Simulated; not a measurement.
## C (Fd-3m): B_i (void), q = −1

One charge state (−1) of a interstitial in C (Fd-3m), run in a cell of 128 host atoms with 1 B put in.

Main program and level: unnamed code; plane-wave PAW DFT, PBEsol; relaxation and single points of a defect supercell at fixed charge in a uniform background.

### Step 1. The structure

The cell holds 129 atoms: 128 C and 1 B. Its edges and angles: a = 10.052 Å, b = 10.052 Å, c = 10.052 Å, α = 60.0°, β = 60.0°, γ = 60.0°. It derives from C (space group Fd-3m). Nearest the centre at fractional (0.188, 0.688, 0.688): B129 at 0.00 Å, C61 at 1.54 Å, C55 at 1.54 Å, C31 at 1.54 Å, C63 at 1.54 Å, C54 at 1.78 Å, C56 at 1.78 Å, C62 at 1.78 Å. The cell carries charge −1.

Screening for the image-charge correction: ε∞ = 5.87, ε0 = 5.87, from a response run on this crystal (DFPT, PBEsol) at that run's own cell.

The cell's shortest repeat is 10.1 Å.

### Step 2. Relaxation, PBEsol

Each atom starts 0.05 Å or so off its site in a random direction: a symmetric start keeps its symmetry, and would miss off-centre moves and Jahn–Teller distortions. Forces are taken at one point at (¼, ¼, ¼). The cell holds 1 electron more than the neutral one, with a uniform background that keeps it neutral on the whole.

The input, qm1.relax/input.yaml:

```yaml
crystal:
  lattice:
    - [0.0, 1.77688093, 1.77688093]
    - [1.77688093, 0.0, 1.77688093]
    - [1.77688093, 1.77688093, 0.0]
  atoms:
    - { symbol: C, position: [0.0, 0.0, 0.0] }
    - { symbol: C, position: [0.25, 0.25, 0.25] }
  supercell: [4, 4, 4]
  defects: [{ interstitial: { symbol: B, position: [0.1875, 0.6875, 0.6875] } }]
total_charge: -1
basis:
  ecutwfc: 420
  xc_grid: 2
hamiltonian:
  xc: pbesol
  pseudopotentials: { kind: paw, paw: { folder: soft_1 }, xc_functional: pbe }
kpoints:
  mp_grid: { grid: [1, 1, 1], shift: [0.25, 0.25, 0.25] }
scf:
  occupations: { method: fixed }
  max_iter: 60
output:
  forces: true
  charged_corrections: { epsilon: 5.87, static_epsilon: 5.87 }
relax:
  f_tol: 0.02
  max_steps: 80
  random_displacement: { amplitude: 0.05, seed: 9365 }
checkpoint:
  write: "../qm1.relax.run"
  compress: false
  write_wavefunctions: true
  write_every: 100000
```

The run is started by

```bash
> dft run input.yaml --threads 4 --pin off --max-ram 7536MiB --backend cpu --events-out ev --progress --plain --runs-dir out
```

Numbers of over 12 decimals in the logs are rounded to 6 here.

What it wrote:

```text
[... repeated set-up lines and file paths are left out, and long positions are rounded to six places ...]
Engine: dft, aarch64-unknown-linux-gnu
Pseudopotentials: kind: paw
Pseudopotential: C, paw, valence charge 4, recommended cutoff 420 eV (normal), soft_1/C.paw
Pseudopotential: B, paw, valence charge 3, recommended cutoff 420 eV (normal), soft_1/B.paw
Functional definition: PBEsol
  exchange = pbesol_x
  correlation = pbesol_c
Crystal: 129 atoms, lattice volume = 718.100 Å³
Basis set: ecut = 420 eV, 14163 PW (Γ), exchange–correlation on 144×144×144 points (8 copies of the dense FFT grid, shifted against one another)
Bands: 387, of which v1, the nominal top of the filled ones, is band 258 counted from 1 (257 counted from 0)
Symmetry: 1 space group operations
k-points: 1
Non-local potential: C, projectors of the file, l = 0: 2, l = 1: 2, l = 2: 1
Non-local potential: B, projectors of the file, l = 0: 2, l = 1: 2, l = 2: 1
PAW form: soft (Blöchl's): semilocal exchange-correlation on the pseudo side does not see the compensation charge
PAW frozen core: C, regenerated for the run's functional, and the local potential with it (the file was generated under x = pbe(κ = 0.804, μ = 0.219515), c = pbe(β = 0.066725))
PAW frozen core: B, regenerated for the run's functional, and the local potential with it (the file was generated under x = pbe(κ = 0.804, μ = 0.219515), c = pbe(β = 0.066725))
PAW one-centre angular grid: C, 110 points (default); XC on 64 Gauss nodes
PAW one-centre angular grid: B, 110 points (default); XC on 64 Gauss nodes
Initial density: superposition of atomic densities (chi_scale 0.1, normalization cell, long waves kept (reshape's long-wave potential 0.12 eV rms))
Initial wavefunctions: pseudopotential atomic-orbital guess
Functional: x = pbesol(κ = 0.804, μ = 0.123457), c = pbesol(β = 0.046)
SCF iter   1: F=—  HF=-31716.981390 eV  |F-HF|=—  |Δ(HF+E_count)|=         —  Δρ=1.40e-1  dr2=1.02e2  ethr=3.10e-3  ⟨swp⟩=4.0  Hψ=1313  notcnv=0  defer=124
preconditioner: auto → Resta (q_TF=auto, 2.582 Å⁻¹)  ε∞=4.3  [insulator: Δε(μ)=0.225 eV  Ē_g=17.222 eV  n_scr=180 (ndim 8)  ℏωp=31.5 eV  f_vac=0.000  ε∞_Penn≈4.3]
SCF iter   2: F=—  HF=-31689.674439 eV  |F-HF|=—  |Δ(HF+E_count)|=    2.73e1  Δρ=7.56e-2  dr2=3.00e1  ethr=3.10e-3  ⟨swp⟩=3.0  Hψ=663  notcnv=0  defer=124
SCF iter   3: F=—  HF=-31679.123819 eV  |F-HF|=—  |Δ(HF+E_count)|=    1.06e1  Δρ=1.96e-2  dr2=6.37e0  ethr=3.10e-3  ⟨swp⟩=3.0  Hψ=537  notcnv=0  defer=124
SCF iter   4: F=—  HF=-31678.209060 eV  |F-HF|=—  |Δ(HF+E_count)|=   9.15e-1  Δρ=5.44e-3  dr2=1.20e-1  ethr=1.23e-3  ⟨swp⟩=3.0  Hψ=404  notcnv=0  defer=127
SCF iter   5: F=—  HF=-31678.272961 eV  |F-HF|=—  |Δ(HF+E_count)|=   6.39e-2  Δρ=2.33e-3  dr2=5.52e-2  ethr=2.33e-5  ⟨swp⟩=3.0  Hψ=453  notcnv=0  defer=127
SCF iter   6: F=—  HF=-31678.275672 eV  |F-HF|=—  |Δ(HF+E_count)|=   2.71e-3  Δρ=7.50e-4  dr2=6.55e-3  ethr=1.07e-5  ⟨swp⟩=3.0  Hψ=404  notcnv=0  defer=127
SCF iter   7: F=—  HF=-31678.274786 eV  |F-HF|=—  |Δ(HF+E_count)|=   8.86e-4  Δρ=2.07e-4  dr2=3.13e-4  ethr=1.27e-6  ⟨swp⟩=2.0  Hψ=389  notcnv=0  defer=127
SCF iter   8: F=—  HF=-31678.274872 eV  |F-HF|=—  |Δ(HF+E_count)|=   8.57e-5  Δρ=8.54e-5  dr2=5.56e-5  ethr=6.07e-8  ⟨swp⟩=3.0  Hψ=522  notcnv=0  defer=127
SCF iter   9: F=-31678.274881 eV  HF=-31678.274883 eV  |F-HF|=2.13e-6  |Δ(HF+E_count)|=   1.12e-5  Δρ=2.42e-5  dr2=4.80e-6  ethr=1.94e-9  ⟨swp⟩=4.0  Hψ=954  notcnv=0
SCF 1 converged in 9 iterations: F = -31678.274881 eV  dr2 = 4.80e-6
  greatest PAW one-centre occupation: 0.664 electrons in one spin orbital (limit 2), on the C atom at site 30 (counted from 0), in its partial waves of l = 0
relax step   1: F+E_penalty+E_count = -31678.27488072 eV  Δ(F+E_penalty+E_count) = +0.000e0 eV  max|allowed force component| = 4.715e0 eV/Å  Δτ_max = 0.0000 Å  (9 SCF iters, dr2 threshold 1.00e-5 eV, accepted)
[... the SCF cycles and remarks between the steps are left out from here to the last step ...]
relax step   2: F+E_penalty+E_count = -31684.80529927 eV  Δ(F+E_penalty+E_count) = -6.530e0 eV  max|allowed force component| = 3.686e0 eV/Å  Δτ_max = 0.0729 Å  (6 SCF iters, dr2 threshold 1.00e-4 eV, accepted)
relax step   3: F+E_penalty+E_count = -31688.04817740 eV  Δ(F+E_penalty+E_count) = -3.243e0 eV  max|allowed force component| = 4.813e0 eV/Å  Δτ_max = 0.2000 Å  (6 SCF iters, dr2 threshold 1.00e-4 eV, accepted)
relax step   4: F+E_penalty+E_count = -31689.91423355 eV  Δ(F+E_penalty+E_count) = -1.866e0 eV  max|allowed force component| = 4.089e0 eV/Å  Δτ_max = 0.1950 Å  (6 SCF iters, dr2 threshold 1.00e-4 eV, accepted)
relax step   5: F+E_penalty+E_count = -31691.85527054 eV  Δ(F+E_penalty+E_count) = -1.941e0 eV  max|allowed force component| = 4.817e0 eV/Å  Δτ_max = 0.1959 Å  (6 SCF iters, dr2 threshold 1.00e-4 eV, accepted)
relax step   6: F+E_penalty+E_count = -31693.72830316 eV  Δ(F+E_penalty+E_count) = -1.873e0 eV  max|allowed force component| = 1.688e0 eV/Å  Δτ_max = 0.2000 Å  (5 SCF iters, dr2 threshold 1.00e-4 eV, accepted)
relax step   7: F+E_penalty+E_count = -31693.84428189 eV  Δ(F+E_penalty+E_count) = -1.160e-1 eV  max|allowed force component| = 5.173e-1 eV/Å  Δτ_max = 0.0653 Å  (5 SCF iters, dr2 threshold 1.00e-4 eV, accepted)
relax step   8: F+E_penalty+E_count = -31693.85385413 eV  Δ(F+E_penalty+E_count) = -9.572e-3 eV  max|allowed force component| = 3.012e-1 eV/Å  Δτ_max = 0.0323 Å  (4 SCF iters, dr2 threshold 2.51e-5 eV, accepted)
relax step   9: F+E_penalty+E_count = -31693.85376984 eV  Δ(F+E_penalty+E_count) = +8.428e-5 eV  max|allowed force component| = 3.942e-1 eV/Å  Δτ_max = 0.0288 Å  (4 SCF iters, dr2 threshold 8.52e-6 eV, rejected (line search))
relax step  10: F+E_penalty+E_count = -31693.85385503 eV  Δ(F+E_penalty+E_count) = -9.000e-7 eV  max|allowed force component| = 3.009e-1 eV/Å  Δτ_max = 0.0000 Å  (6 SCF iters, accepted)
relax step  11: F+E_penalty+E_count = -31693.85376581 eV  Δ(F+E_penalty+E_count) = +8.922e-5 eV  max|allowed force component| = 3.945e-1 eV/Å  Δτ_max = 0.0288 Å  (4 SCF iters, dr2 threshold 3.07e-5 eV, rejected (line search))
relax step  12: F+E_penalty+E_count = -31693.86479460 eV  Δ(F+E_penalty+E_count) = -1.094e-2 eV  max|allowed force component| = 2.114e-1 eV/Å  Δτ_max = 0.0141 Å  (6 SCF iters, accepted)
relax step  13: F+E_penalty+E_count = -31693.86516683 eV  Δ(F+E_penalty+E_count) = -3.722e-4 eV  max|allowed force component| = 1.696e-1 eV/Å  Δτ_max = 0.0079 Å  (4 SCF iters, dr2 threshold 2.21e-5 eV, accepted)
relax step  14: F+E_penalty+E_count = -31693.86466437 eV  Δ(F+E_penalty+E_count) = +5.025e-4 eV  max|allowed force component| = 1.033e-1 eV/Å  Δτ_max = 0.0065 Å  (4 SCF iters, dr2 threshold 1.42e-5 eV, rejected (line search))
SCF iter   1: F=—  HF=-31693.866728 eV  |F-HF|=—  |Δ(HF+E_count)|=         —  Δρ=4.01e-4  dr2=8.42e-4  ethr=2.11e-6  ⟨swp⟩=5.0  Hψ=722  notcnv=0  defer=127
SCF iter   2: F=—  HF=-31693.866498 eV  |F-HF|=—  |Δ(HF+E_count)|=   2.31e-4  Δρ=1.88e-4  dr2=1.48e-4  ethr=1.63e-7  ⟨swp⟩=2.0  Hψ=417  notcnv=0  defer=121
SCF iter   3: F=—  HF=-31693.866438 eV  |F-HF|=—  |Δ(HF+E_count)|=   6.00e-5  Δρ=3.22e-5  dr2=4.87e-6  ethr=2.87e-8  ⟨swp⟩=3.0  Hψ=515  notcnv=0  defer=120
SCF iter   4: F=—  HF=-31693.865732 eV  |F-HF|=—  |Δ(HF+E_count)|=   7.06e-4  Δρ=6.69e-6  dr2=1.68e-7  ethr=9.43e-10  ⟨swp⟩=3.0  Hψ=514  notcnv=0  defer=120
SCF iter   5: F=-31693.865732 eV  HF=-31693.865732 eV  |F-HF|=3.09e-9  |Δ(HF+E_count)|=   9.54e-9  Δρ=1.54e-6  dr2=1.12e-8  ethr=1.94e-11  ⟨swp⟩=4.0  Hψ=929  notcnv=0
SCF 15 converged in 5 iterations: F = -31693.865732 eV  dr2 = 1.12e-8
relax step  15: F+E_penalty+E_count = -31693.86573161 eV  Δ(F+E_penalty+E_count) = -5.648e-4 eV  max|allowed force component| = 8.966e-3 eV/Å  Δτ_max = 0.0032 Å  (5 SCF iters, accepted)
NSCF: frozen V_eff on 1 k-points
the band table was solved once a step of the walk had ended and its energy, with any forces and stress, was formed, with the checks that follow a solve (1825 applications of the Hamiltonian). They found nothing against the state; [...]
SCF converged after 5 iterations
Free energy (F): -31693.865732 eV
Harris-Foulkes:  -31693.865732 eV  (|F-HF|=3.09e-9)
Internal energy: -31693.865732 eV  (E = F + TS)
E sigma→0 (E₀):  -31693.865732 eV
Fermi energy:    15.853511 eV
--- Per-component energies (eV) ---
  E_band       = 2366.310903
  E_kinetic    = 11665.709205
  E_local      = -7032.325940  (includes V_loc(G=0)·N_el)
  E_nonlocal   = 2958.334146
  E_hartree    = 1692.057227
  E_xc         = -6133.361326
  E_vxc        = -7598.343048  (∫ρ·V_xc dr)
  E_paw        = -12380.644553  (= ΣΔE_a)
  E_vpaw       = -1011.180562  (= ΣTr[D̂ρ^β])
  E_aug_tail   = 0.002611  (compensation charges beyond the density's cutoff)
  E_ewald      = -22466.352674
  E_core_change = 2.715573  (= ΣΔE_core)
  E_smearing   = -0.000000  (= −TS)
  E_closure    = 0.000000  (closes the sum)
  E_deformation_potential = -21.997473  (in the stress; not in F)
  Σ components = -31693.865732   (vs F -31693.865732, Δ=0.00e0)
--- Forces (eV/Å), atoms counted from 1 ---
  atom   1  C     -0.00135738    -0.00011375     0.00020817
  atom   2  C     -0.00012092    -0.00025077    -0.00012620
  [... 27 atoms left out ...]
  atom  30  C     -0.00167860    -0.00008354     0.00089195
  atom  31  C     -0.00072250    -0.00068388     0.00027583
  atom  32  C     -0.00044339     0.00014624     0.00001050
  [... 21 atoms left out ...]
  atom  54  C      0.00421855    -0.00490512    -0.00596964
  atom  55  C     -0.00318295     0.00896620     0.00524084
  atom  56  C     -0.00180952    -0.00003309     0.00196624
  [... 4 atoms left out ...]
  atom  61  C     -0.00523450     0.00348943    -0.00408621
  atom  62  C     -0.00145464    -0.00172267     0.00176952
  atom  63  C     -0.00115487    -0.00137002     0.00057620
  [... 65 atoms left out ...]
  atom 129  B     -0.00686372     0.00109273    -0.00341417
  max |Σ_I F_I| component: 6.44e-6 eV/Å
--- Charged-cell corrections in eV (Makov–Payne, q = -1.000 e, ε = 5.870) ---
  F (periodic)     = -31693.865732  (uncorrected; the corrections below are reported, never added to it)
  E_corr1          = +0.395605  (monopole, q²α_M/2εL)
  F Makov-Payne    = -31693.470127  (F + E_corr1; no measured alignment; for a localised charge, not one spread in a band: unchecked)
  no potential alignment in this run, which stands beside a crystal: run the host's input off dft write-host-input, and read the two finished runs by dft place-levels (neither reads a slab, a wire or a sheet, whose cell leaves a vacuum)
--- Band table (eV) ---
  k-point 0: bands = ["-8.0371", "-7.1686", "-6.6230", "-6.6104", [... 379 left out ...] "24.5193", "24.5274", "24.5519", "24.5682"]
--- Relaxed structure (15 steps of the walk, 12 accepted, 0 SCFs on fresh bases) ---
  F+E_penalty+E_count = -31693.86573161 eV   max|allowed force component| = 8.966e-3 eV/Å
  atoms:
    - { symbol: C, position: [-0.001087, 0.000726, 0.000432] }
    - { symbol: C, position: [0.061459, 0.062465, 0.063728] }
    [... 27 atoms left out ...]
    - { symbol: C, position: [0.053846, 0.822151, 0.565725] }
    - { symbol: C, position: [-0.003468, 0.751189, 0.751344] }
    - { symbol: C, position: [0.062480, 0.815156, 0.812700] }
    [... 21 atoms left out ...]
    - { symbol: C, position: [0.331169, 0.506549, 0.570067] }
    - { symbol: C, position: [0.230202, 0.469856, 0.743401] }
    - { symbol: C, position: [0.327295, 0.584234, 0.797286] }
    [... 4 atoms left out ...]
    - { symbol: C, position: [0.232917, 0.772511, 0.515139] }
    - { symbol: C, position: [0.308974, 0.831427, 0.562325] }
    - { symbol: C, position: [0.251874, 0.765900, 0.750496] }
    [... 65 atoms left out ...]
    - { symbol: B, position: [0.279869, 0.615730, 0.656299] }
```

Wall time 3.9 min (4 threads of Arm Neoverse V1, shared host); peak memory 1.9 GiB; 14 min of CPU time.

Relaxation path:

```csv
step,energy less that of the first step (eV),largest force component (eV/Å)
1,0.0000,4.7155
2,-6.5304,3.6855
3,-9.7733,4.8134
4,-11.6394,4.0888
5,-13.5804,4.8172
6,-15.4534,1.6883
7,-15.5694,0.5173
8,-15.5790,0.3012
9,-15.5789,0.3942
10,-15.5790,0.3009
11,-15.5789,0.3945
12,-15.5899,0.2114
13,-15.5903,0.1696
14,-15.5898,0.1033
15,-15.5909,0.0090
```

Relaxation steps 9, 11, 14 were tried and not accepted.

The atoms that moved most (Å, from the sites as typed, ahead of the random displacement, the mean shift of all atoms taken out):

```csv
atom,dx,dy,dz,length
B129,-0.730,0.436,0.149,0.863
C55,-0.259,-0.186,-0.352,0.476
C54,-0.342,0.188,-0.262,0.470
C61,0.269,-0.013,0.041,0.273
C56,0.048,-0.002,0.262,0.267
C62,0.135,-0.025,0.112,0.177
C63,0.118,0.018,0.129,0.176
C24,-0.057,-0.079,-0.082,0.127
```

The largest force component ends at 0.0090 eV/Å, within the tolerance of 0.02 eV/Å. The energy fell by 15.59 eV, counted from the randomly displaced start.

Neighbours of B129 at the end:

```csv
atom,distance (Å)
C54,1.470
C55,1.475
C61,1.552
C56,1.553
C62,1.997
C63,1.998
C24,2.179
C85,2.189
```

Among the bonds that opened: C54–C61 1.54 to 2.20 Å; C55–C56 1.54 to 2.20 Å.

(Continued in part 2 of 2.)

[Logs are printed without paths, hosts, clocks, repeated set-up lines and the standing remarks that a program may print on its own settings, such as how far it seeks lower states.]

[Hosts, paths, dates, database ids (printed as entryN), source tags and the programs' standing remarks are cut or masked in the printed files.]

[A defect's name tells the site on which it was built; relaxed atoms can leave that site.]

[For some hosts the program warned that the k-mesh of the response run may be too coarse for force constants and the static dielectric constant; such warnings are not shown here.]
